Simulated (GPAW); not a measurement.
An input for GPAW 26.7.0 (CdSe (F-43m)):

```python
import json
import numpy as np
from gpaw.mpi import world
from gpaw.response.g0w0 import G0W0

gw = G0W0('full.gpw',
    filename='gw',
    kpts=[0],
    bands=(7, 11),
    ecut=120,
    nbands=172,
    integrate_gamma='WS',
    ppa=True,
    E0=50.0)
gw.calculate()
res = {mode: {k: v for k, v in r.items() if k != 'sigma_eskwn'}
       for mode, r in gw.all_results.items()}

if world.rank == 0:
    with open('result.json', 'w') as f:
        json.dump(res, f, default=lambda x: x.tolist())
```

```sh
mpirun -n 4 gpaw python run.py
```

The stored states that it reads are on a 4×4×4 mesh. The structure is cubic, space group F-43m (No. 216). Conventional cell: a = 6.141 Å, b = 6.141 Å, c = 6.141 Å, α = 90.00°, β = 90.00°, γ = 90.00°. Nearest to Cd lie 4 Se at 2.66 Å. Se has 4 Cd at 2.66 Å nearest. Farther neighbours and most contacts between anions are not listed.

How long will it take on 4 MPI ranks of Intel Xeon 6975P-C (Granite Rapids), shared host, and how much memory?

It took 49 s; on shared hardware allow 25 s to 99 s. Peak host memory was 1.3 GiB.

The screening grows as filled bands × empty bands × pairs of k points, times the square of the screening basis for the matrix.

[Paths, hosts, dates, memory and timing lines, banners, echoed tables and standing remarks are left out of the program output.]

[Logs are printed without paths, hosts, clocks, repeated set-up lines and the standing remarks that a program may print on its own settings, such as how far it seeks lower states.]

[Runs of the session that timed out or met a known fault of the program may be left out.]

[Hosts, paths, dates, database ids (printed as entryN), source tags and the programs' standing remarks are cut or masked in the printed files.]
